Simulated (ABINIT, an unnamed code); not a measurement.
Consider KBr, space group Fm-3m.

```xyz
2
Lattice="-3.1851 0.0000 3.1851 0.0000 3.1851 3.1851 -3.1851 3.1851 0.0000" Properties=species:S:1:pos:R:3 pbc="T T T"
K     0.0000    0.0000    0.0000
Br   -3.1851    3.1851    3.1851
```

Method: DFT LDA, scalar-relativistic, plane waves, PseudoDojo norm-conserving pseudopotentials (ABINIT 10.8.3). Run with cutoff 32 Ha, 6×6×6 k-mesh, nonlocal form spherical harmonics, fixed occupations, q point (0, 0, 0), field response on, tolvrs 1.00e-10.

**Question.** Predict the Born charge (rows field, columns displacement), before the sum rule.

Neutrality makes the Born charges add up to zero. The most electronegative element, Br, alone carries negative charge. Mean Born charge (rows field, columns displacement), before the sum rule: K1 1.10, Br2 -1.10 e.

Born charge (rows field, columns displacement), before the sum rule (e), principal values of the symmetric part by kind of site:

```csv
atom,atoms with these values,low,middle,high,mean
K1,1,1.10,1.10,1.10,1.10
Br2,1,-1.10,-1.10,-1.10,-1.10
```

In full for K1:

```
1.10 0.00 0.00
0.00 1.10 0.00
0.00 0.00 1.10
```

Measured cost of this study's runs, whether or not they are used above (ABINIT, LDA, KBr, 2 atoms, k-mesh 6×6×6, cutoff 32 Ha), all on 4 MPI ranks of Arm Neoverse V2, shared host:

| run | wall time |
| --- | --- |
| single point | 7.1 s |
| zone-centre linear response | 2.6 min |

Each time is that of one step. Some steps read the files of earlier runs, which need not all be listed here.

[Host names and launcher messages were left out of these logs when they were recorded.]

[Logs are printed without paths, hosts, clocks, repeated set-up lines and the standing remarks that a program may print on its own settings, such as how far it seeks lower states.]

[Hosts, paths, dates, database ids (printed as entryN), source tags and the programs' standing remarks are cut or masked in the printed files.]
